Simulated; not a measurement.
# hypothetical KMn2S2: parallel and opposed starts

Aim: find out whether hypothetical KMn2S2 carries moments, and which collinear order costs least.

Main program and level: unnamed code; PBE with U = 4 eV on Mn d; plane-wave spin-polarised DFT, collinear, default PAW files, relaxation of atoms and cell.

### Step 1. Starting point

Symmetry: I4/mmm, No. 139, tetragonal system. The conventional cell has a = 3.911 Å, b = 3.911 Å, c = 13.385 Å, α = 90.00°, β = 90.00°, γ = 90.00°. K has 8 S at 3.42 Å nearest. Nearest to Mn lie 4 S at 2.36 Å. Nearest to S lie 4 Mn at 2.36 Å and 4 K at 3.42 Å. invented: KCo2Se2 (I4/mmm) with Mn for Co, S for Se. Farther neighbours and most contacts between anions are not listed.

Structure file:

```cif
data_structure
_symmetry_space_group_name_H-M 'I4/mmm'
_symmetry_Int_Tables_number 139
_cell_length_a 3.9107
_cell_length_b 3.9107
_cell_length_c 13.3855
_cell_angle_alpha 90.000
_cell_angle_beta 90.000
_cell_angle_gamma 90.000
_cell_volume 204.72
loop_
_atom_site_label
_atom_site_type_symbol
_atom_site_symmetry_multiplicity
_atom_site_Wyckoff_symbol
_atom_site_fract_x
_atom_site_fract_y
_atom_site_fract_z
_atom_site_occupancy
K1 K 2 a 0.00000 0.00000 0.00000 1
Mn1 Mn 4 d 0.50000 0.00000 0.25000 1
S1 S 4 e 0.00000 0.00000 0.34907 1
```

### Step 2. Coarse relaxation

Cell and atoms are relaxed together, until forces and stress fall under their thresholds.

Contents of input.yaml:

```yaml
crystal:
  lattice:
    - [-1.955372, 1.955372, 6.692744]
    - [1.955372, -1.955372, 6.692744]
    - [1.955372, 1.955372, -6.692744]
  atoms:
    - { symbol: K, position: [0.0, 0.0, 0.0] }
    - { symbol: Mn, position: [0.25, 0.75, 0.5], spin: 4.5 }
    - { symbol: Mn, position: [0.75, 0.25, 0.5], spin: 4.5 }
    - { symbol: S, position: [0.349074, 0.349074, 0.0] }
    - { symbol: S, position: [0.650926, 0.650926, 0.0] }
magnetization:
  spin_polarized: true
kpoints:
  mp_grid: { grid: [8, 8, 8] }
hamiltonian:
  xc: pbe
  hubbard: { sites: [{ species: Mn, l: d, u_eff: 4.0 }] }
scf:
  occupations: { method: fermi_dirac, width: 0.05 }
  lower_state_search: "off"
relax:
  adjacent_minimum: "off"
  f_tol: 0.05
  max_steps: 40
  cell: { stress_tol: 0.5 }
```

Command:

```bash
> dft run input.yaml --threads 2 --pin off --max-ram 5120MiB --backend cpu --events-out ev --progress --plain --runs-dir out
```

Numbers of over 12 decimals in the logs are rounded to 6 here.

Output:

```text
basis.fft_grid_basis auto: the FFT boxes are laid along the combinations [[1, 0, 1], [0, 1, 1], [0, 0, 1]] of the cell's own vectors, 3.911, 3.911 and 7.242 Å long. The dense box has 27×27×50 points. Along the cell's own vectors, as sized, it would have 50×50×50, 3.43 times as many. Of the 16 symmetry operations that the crystal satisfies within crystal.symmetry.tolerance (time reversal apart; of a slab, those that k [...]
K: projections on atomic orbitals take those of the free atom [Ne] 3s2 3p6 4s1, of charge +0.00 (hamiltonian.pseudopotentials.projection_atoms); the dataset's partial waves leave at most 2.3e-7 of an orbital's norm unspanned inside its sphere
Mn: projections on atomic orbitals take those of the free atom [Ne] 3s2 3p6 3d5 4s2, of charge +0.00 (hamiltonian.pseudopotentials.projection_atoms); the dataset's partial waves leave at most 9.0e-7 of an orbital's norm unspanned inside its sphere
S: projections on atomic orbitals take those of the free atom [Ne] 3s2 3p4, of charge +0.00 (hamiltonian.pseudopotentials.projection_atoms); the dataset's partial waves leave at most 1.6e-7 of an orbital's norm unspanned inside its sphere
Engine: dft, aarch64-unknown-linux-gnu
Pseudopotentials: kind: paw
Pseudopotential: K, paw, valence charge 9, recommended cutoff 420 eV (normal), K.paw
Pseudopotential: Mn, paw, valence charge 15, recommended cutoff 420 eV (normal), Mn.paw
Pseudopotential: S, paw, valence charge 6, recommended cutoff 420 eV (normal), S.paw
Functional definition: PBE
  parameter kappa = 0.804
  parameter beta = 0.066725
  exchange = pbe_x(kappa = kappa, mu = beta*pi^2/3)
  correlation = pbe_c(beta = beta)
Crystal: 5 atoms, lattice volume = 102.358 Å³
Basis set: ecut = 420 eV, 2003 PW (Γ), FFT grids on a1+a3, a2+a3, a3, exchange–correlation on 54×54×100 points (8 copies of the dense FFT grid, shifted against one another)
Bands: 36, of which v1, the nominal top of the filled ones, is band 26 counted from 1 (25 counted from 0)
Symmetry: 16 space group operations
Space group: I4/mmm (ITA 139), of the structure as read, at distance tolerance 4.7e-5 Å
Magnetic group: BNS 139.531 (UNI 1191), of the structure as read, at distance tolerance 4.7e-5 Å
k-points: 59 of 512
Non-local potential: K, projectors of the file, l = 0: 3, l = 1: 2, l = 2: 2
Non-local potential: Mn, projectors of the file, l = 0: 3, l = 1: 2, l = 2: 3, l = 3: 1
Non-local potential: S, projectors of the file, l = 0: 2, l = 1: 2, l = 2: 2
PAW form: soft (Blöchl's): semilocal exchange-correlation on the pseudo side does not see the compensation charge
PAW one-centre angular grid: K, 110 points (default); XC on 64 Gauss nodes
PAW one-centre angular grid: Mn, 590 points (default); XC on 64 Gauss nodes
PAW one-centre angular grid: S, 110 points (default); XC on 64 Gauss nodes
Initial density: superposition of atomic densities (chi_scale 0.1, normalization cell, long waves kept (reshape's long-wave potential 0.07 eV rms))
Starting moments: Σ|m| = 9 μB on 2 of 5 sites
Initial wavefunctions: pseudopotential atomic-orbital guess
Functional: x = pbe(κ = 0.804, μ = 0.219515), c = pbe(β = 0.066725)
SCF iter   1: F=—  HF=-11140.131785 eV  |F-HF|=—  |Δ(HF+E_count)|=         —  Δρ=3.90e-2 (↑3.90e-2 ↓2.94e-2)  dr2=3.80e0  dr2_m=1.03e-1  M=9.000 μB ∫|m|=9.019 μB  β_m=0.30  ethr=3.10e-3  ⟨swp⟩=7.8  Hψ=18268  notcnv=0
preconditioner: auto → Kerker (q_TF=auto, 2.429 Å⁻¹)  [metal: Δε(μ)=0.010 eV  Ē_g=11.153 eV  σ=0.050 eV  W_gap=0.05  n_scr=24 (ndim 8)  ℏωp=21.1 eV  f_vac=0.000  D(μ)=1.79/eV (n_scr^D=10)]
spin=Collinear: Kerker preconditioning applied to the charge; magnetization (m = ρ↑ − ρ↓) channel mixes plain (no charge-response kernel on spin).
[...]
relax step   2: F+E_penalty+E_count = -11140.03474044 eV  Δ(F+E_penalty+E_count) = -5.499e-1 eV  max|allowed force component| = 7.204e-1 eV/Å  Δτ_max = 0.0394 Å  P = +4.095 GPa  Ω = 110.597 Å³  energy of the carried Pulay correction = -1.556e-3 eV  (8 SCF iters, dr2 threshold 5.00e-7 eV, accepted)
[...]
relax step   4: F+E_penalty+E_count = -11140.14642596 eV  Δ(F+E_penalty+E_count) = -1.072e-2 eV  max|allowed force component| = 1.857e-2 eV/Å  Δτ_max = 0.0110 Å  P = -0.065 GPa  Ω = 118.575 Å³  energy of the carried Pulay correction = -2.952e-3 eV  (7 SCF iters, dr2 threshold 5.00e-7 eV, accepted)
[...]
relax step   5: F+E_penalty+E_count = -11140.15029367 eV  Δ(F+E_penalty+E_count) = -3.868e-3 eV  max|allowed force component| = 1.891e-2 eV/Å  Δτ_max = 0.0000 Å  P = -0.027 GPa  Ω = 118.575 Å³  stress off target by 5.70e-2 GPa  SCF on the basis re-selected at this cell (its energy is not comparable with the rows above)  (6 SCF iters)
basis re-selected at this cell: Δ(F+E_penalty+E_count) = -3.868e-3 eV, ΔP = +0.038 GPa vs the last step (what re-selecting the basis moved, of the pressure what is left beyond the Pulay correction that the steps carried, after the strain that the cell walked since its last selection, with what the two solves' SCF thresholds leave and, on support functions, any second-order correction that the steps lacked; it is no measure of the basis error at this ecutwfc). The dense FFT grid was sized anew with the basis: this SCF ran on 30×30×50 points, the steps before it on 27×27×50, so part of this shift can come from that change (see relax.cell in the input reference). [rest of the remark cut]
SCF converged after 6 iterations
Magnetization: 9.0644 μB (30.0322 up, 20.9678 down)
Absolute magnetization: 9.1225 μB (∫|ρ↑−ρ↓|, with the PAW one-centre terms)
Spin contamination: 0.0978 ħ² per cell (⟨S²⟩ above its minimum at these occupations)
Per-site moments (μB) at R_I (Å): [(0.00648384, 1.466637), (4.055786, 1.041147), (4.055786, 1.041147), (0.059053, 1.041147), (0.059053, 1.041147)]
Free energy (F): -11140.150294 eV
Harris-Foulkes:  -11140.150294 eV  (|F-HF|=1.80e-9)
Internal energy: -11140.140988 eV  (E = F + TS)
E sigma→0 (E₀):  -11140.145641 eV
Entropy (-TS):   -0.009305 eV (-1.861 meV/atom)
Fermi energy:    8.172584 eV
--- Per-component energies (eV) ---
  E_band       = -808.816511
  E_kinetic    = 1069.328005
  E_local      = -7264.311168  (includes V_loc(G=0)·N_el)
  E_nonlocal   = 575.764485
  E_hartree    = 3056.078824
  E_xc         = -551.658925
  E_vxc        = -623.826295  (∫ρ·V_xc dr)
  E_hubbard    = 2.009925  (on-site DFT+U / exact-exchange correction)
  E_vhub       = -18.208624  (the Hubbard potential's part of the band-sum identity)
  E_paw        = -4597.887216  (= ΣΔE_a)
  E_vpaw       = -659.725672  (= ΣTr[D̂ρ^β])
  E_aug_tail   = -0.000019  (compensation charges beyond the density's cutoff)
  E_ewald      = -3429.464899
  E_smearing   = -0.009305  (= −TS)
  E_closure    = -0.000000  (closes the sum)
  Σ components = -11140.150294   (vs F -11140.150294, Δ=0.00e0)
--- Forces (eV/Å), atoms counted from 1 ---
  atom   1  K     -0.00000000     0.00000000     0.00000000
  atom   2  Mn     0.00000000    -0.00000000     0.00000000
  atom   3  Mn     0.00000000     0.00000000     0.00000000
  atom   4  S      0.00000000     0.00000000    -0.01891489
  atom   5  S      0.00000000    -0.00000000     0.01891489
  max |Σ_I F_I| component: 3.69e-18 eV/Å
--- Stress (GPa, compression-positive) ---
       -0.012031       0.000000       0.000000
        0.000000      -0.012031      -0.000000
        0.000000       0.000000      -0.057030
  P = ⅓ Tr σ = -0.0270 GPa (-0.270 kbar)
Occupation matrices written to <dir>
--- Relaxed structure (4 steps of the walk, 4 accepted, 1 SCFs on fresh bases) ---
  F+E_penalty+E_count = -11140.15029367 eV   max|allowed force component| = 1.891e-2 eV/Å   (the final SCF, on the basis selected at the relaxed cell)
  cell:  # Å, volume = 118.5748 Å³
    - [-2.083764, 2.083764, 6.827084]
    - [2.083764, -2.083764, 6.827084]
    - [2.083764, 2.083764, -6.827084]
  atoms:
    - { symbol: K, position: [-1.5551679334904845e-19, -1.555167933490484e-19, 0] }
    - { symbol: Mn, position: [0.250000, 0.75, 0.5] }
    - { symbol: Mn, position: [0.75, 0.250000, 0.5] }
    - { symbol: S, position: [0.354308, 0.354308, 0] }
    - { symbol: S, position: [0.645692, 0.645692, 0] }
```

It took 64 s on 2 threads of Arm Neoverse V2, shared host; peak memory 0.79 GiB.

The steps of the relaxation:

| step | energy less that of the first step (eV) | largest force component (eV/Å) | pressure (GPa) | volume (Å³) |
| --- | --- | --- | --- | --- |
| 1 | 0.0000 | 1.9238 | 11.75 | 102.36 |
| 2 | -0.5499 | 0.7204 | 4.10 | 110.60 |
| 3 | -0.6509 | 0.2109 | 1.12 | 115.86 |
| 4 | -0.6616 | 0.0186 | -0.06 | 118.57 |
| 5* | -0.6655 | 0.0189 | -0.03 | 118.57 |

Relaxation steps marked * repeat the geometry before them on a plane-wave basis chosen anew for their cell, so energy and pressure can jump there.

The run keeps the 16 symmetry operations that it works with, so distortions that break them were not tested.

| conventional cell, symmetrised | before | after | change |
| --- | --- | --- | --- |
| a (Å) | 3.911 | 4.168 | +6.6 % |
| b (Å) | 3.911 | 4.168 | +6.6 % |
| c (Å) | 13.385 | 13.654 | +2.0 % |
| volume (Å³/atom) | 20.47 | 23.71 | +15.8 % |

The atoms that moved most (Å, as changes of fractional coordinates times the final cell):

| atom | dx | dy | dz | length |
| --- | --- | --- | --- | --- |
| S4 | 0.000 | 0.000 | 0.071 | 0.071 |
| S5 | 0.000 | 0.000 | -0.071 | 0.071 |

The relaxed structure:

```cif
data_structure
_symmetry_space_group_name_H-M 'P 1'
_symmetry_Int_Tables_number 1
_cell_length_a 7.4359
_cell_length_b 7.4359
_cell_length_c 7.4359
_cell_angle_alpha 147.452
_cell_angle_beta 147.452
_cell_angle_gamma 46.695
_cell_volume 118.57
loop_
_atom_site_label
_atom_site_type_symbol
_atom_site_fract_x
_atom_site_fract_y
_atom_site_fract_z
_atom_site_occupancy
K1 K 0.00000 0.00000 0.00000 1
Mn2 Mn 0.25000 0.75000 0.50000 1
Mn3 Mn 0.75000 0.25000 0.50000 1
S4 S 0.35431 0.35431 0.00000 1
S5 S 0.64569 0.64569 0.00000 1
```

The relaxation ends with a largest force component of 0.019 eV/Å and a pressure of -0.03 GPa.

### Step 3. Relaxing the structure

This relaxation starts from the cell in which the run before ended, with a plane-wave basis chosen for that cell.

input.yaml, the sections that differ from step 2:

```yaml
crystal:
  lattice:
    - [-2.08376447, 2.08376447, 6.82708364]
    - [2.08376447, -2.08376447, 6.82708364]
    - [2.08376447, 2.08376447, -6.82708364]
  atoms:
    - { symbol: K, position: [0.0, 0.0, 0.0] }
    - { symbol: Mn, position: [0.25, 0.75, 0.5], spin: 4.5 }
    - { symbol: Mn, position: [0.75, 0.25, 0.5], spin: 4.5 }
    - { symbol: S, position: [0.35430808, 0.35430808, 0.0] }
    - { symbol: S, position: [0.64569192, 0.64569192, 0.0] }
kpoints:
  mp_grid: { grid: [10, 10, 10] }
relax:
  adjacent_minimum: "off"
  f_tol: 0.01
  max_steps: 60
  cell: {}
# magnetization, hamiltonian, scf: as in step 2
```

Output:

```text
[...]
Crystal: 5 atoms, lattice volume = 118.575 Å³
Basis set: ecut = 420 eV, 2291 PW (Γ), FFT grids on a1+a3, a2+a3, a3, exchange–correlation on 60×60×100 points (8 copies of the dense FFT grid, shifted against one another)
Bands: 36, of which v1, the nominal top of the filled ones, is band 26 counted from 1 (25 counted from 0)
Symmetry: 16 space group operations
[...]
k-points: 102 of 1000
[...]
Starting moments: Σ|m| = 9 μB on 2 of 5 sites
[...]
SCF iter   1: F=—  HF=-11140.945864 eV  |F-HF|=—  |Δ(HF+E_count)|=         —  Δρ=4.17e-2 (↑4.17e-2 ↓2.56e-2)  dr2=4.18e0  dr2_m=1.53e-1  M=9.027 μB ∫|m|=9.060 μB  β_m=0.30  ethr=3.10e-3  ⟨swp⟩=7.9  Hψ=31106  notcnv=0
[...]
SCF iter  12: F=-11140.149804 eV  HF=-11140.149804 eV  |F-HF|=5.96e-9  |Δ(HF+E_count)|=   6.55e-8  Δρ=1.82e-6 (↑1.82e-6 ↓1.50e-6)  dr2=2.96e-8  dr2_m=4.01e-10  M=9.062 μB ∫|m|=9.119 μB  ethr=1.96e-10  ⟨swp⟩=4.0  Hψ=23824  notcnv=0
SCF 1 converged in 12 iterations: F = -11140.149804 eV  dr2 = 2.96e-8
[...]
relax step   1: F+E_penalty+E_count = -11140.14980436 eV  Δ(F+E_penalty+E_count) = +0.000e0 eV  max|allowed force component| = 1.710e-2 eV/Å  Δτ_max = 0.0000 Å  P = -0.026 GPa  Ω = 118.575 Å³  (12 SCF iters, dr2 threshold 1.00e-7 eV, accepted)
[...]
relax step   2: F+E_penalty+E_count = -11140.14985223 eV  Δ(F+E_penalty+E_count) = -4.787e-5 eV  max|allowed force component| = 4.922e-3 eV/Å  Δτ_max = 0.0021 Å  P = -0.008 GPa  Ω = 118.617 Å³  energy of the carried Pulay correction = -6.498e-6 eV  (6 SCF iters, dr2 threshold 1.83e-8 eV, accepted)
[...]
relax step   3: F+E_penalty+E_count = -11140.14985938 eV  Δ(F+E_penalty+E_count) = -7.145e-6 eV  max|allowed force component| = 4.927e-3 eV/Å  Δτ_max = 0.0000 Å  P = -0.008 GPa  Ω = 118.617 Å³  stress off target by 2.26e-2 GPa  SCF on the basis re-selected at this cell (its energy is not comparable with the rows above)  (6 SCF iters)
[...]
SCF converged after 6 iterations
Magnetization: 9.0622 μB (30.0311 up, 20.9689 down)
Absolute magnetization: 9.1198 μB (∫|ρ↑−ρ↓|, with the PAW one-centre terms)
[...]
Per-site moments (μB) at R_I (Å): [(0.00680687, 1.467325), (4.052718, 1.040780), (4.052718, 1.040780), (0.058745, 1.040780), (0.058745, 1.040780)]
Free energy (F): -11140.149859 eV
[...]
Internal energy: -11140.140574 eV  (E = F + TS)
E sigma→0 (E₀):  -11140.145216 eV
Entropy (-TS):   -0.009286 eV (-1.857 meV/atom)
Fermi energy:    8.159323 eV
[...]
--- Forces (eV/Å), atoms counted from 1 ---
  atom   1  K      0.00000000     0.00000000     0.00000000
  atom   2  Mn     0.00000000     0.00000000     0.00000000
  atom   3  Mn     0.00000000     0.00000000     0.00000000
  atom   4  S      0.00000000    -0.00000000    -0.00492660
  atom   5  S      0.00000000    -0.00000000     0.00492660
  max |Σ_I F_I| component: 1.13e-17 eV/Å
--- Stress (GPa, compression-positive) ---
       -0.000701       0.000000       0.000000
        0.000000      -0.000701       0.000000
        0.000000      -0.000000      -0.022640
  P = ⅓ Tr σ = -0.0080 GPa (-0.080 kbar)
Occupation matrices written to <dir>
--- Relaxed structure (2 steps of the walk, 2 accepted, 1 SCFs on fresh bases) ---
[...]
cell:  # Å, volume = 118.6169 Å³
    - [-2.084436, 2.084436, 6.825104]
    - [2.084436, -2.084436, 6.825104]
    - [2.084436, 2.084436, -6.825104]
  atoms:
    - { symbol: K, position: [0, 0, 0] }
    - { symbol: Mn, position: [0.250000, 0.750000, 0.500000] }
    - { symbol: Mn, position: [0.750000, 0.250000, 0.500000] }
    - { symbol: S, position: [0.354151, 0.354151, 0] }
    - { symbol: S, position: [0.645849, 0.645849, 0] }
```

It took 71 s on 2 threads; peak memory 1.1 GiB.

Little changed from the start: no atom moved by 0.005 Å and no cell edge by 0.1 %.

(Part 1 of 3 ends here.)

[Logs and program files are shortened in this print: banners, set-up blocks, solver, clock and traceback lines can be left out without a mark of their own.]

[Logs are printed without paths, hosts, clocks, repeated set-up lines and the standing remarks that a program may print on its own settings, such as how far it seeks lower states.]

[Hosts, paths, dates, database ids (printed as entryN), source tags and the programs' standing remarks are cut or masked in the printed files.]

[Where a cell is said to come from a database of computed structures, the database is the Materials Project.]
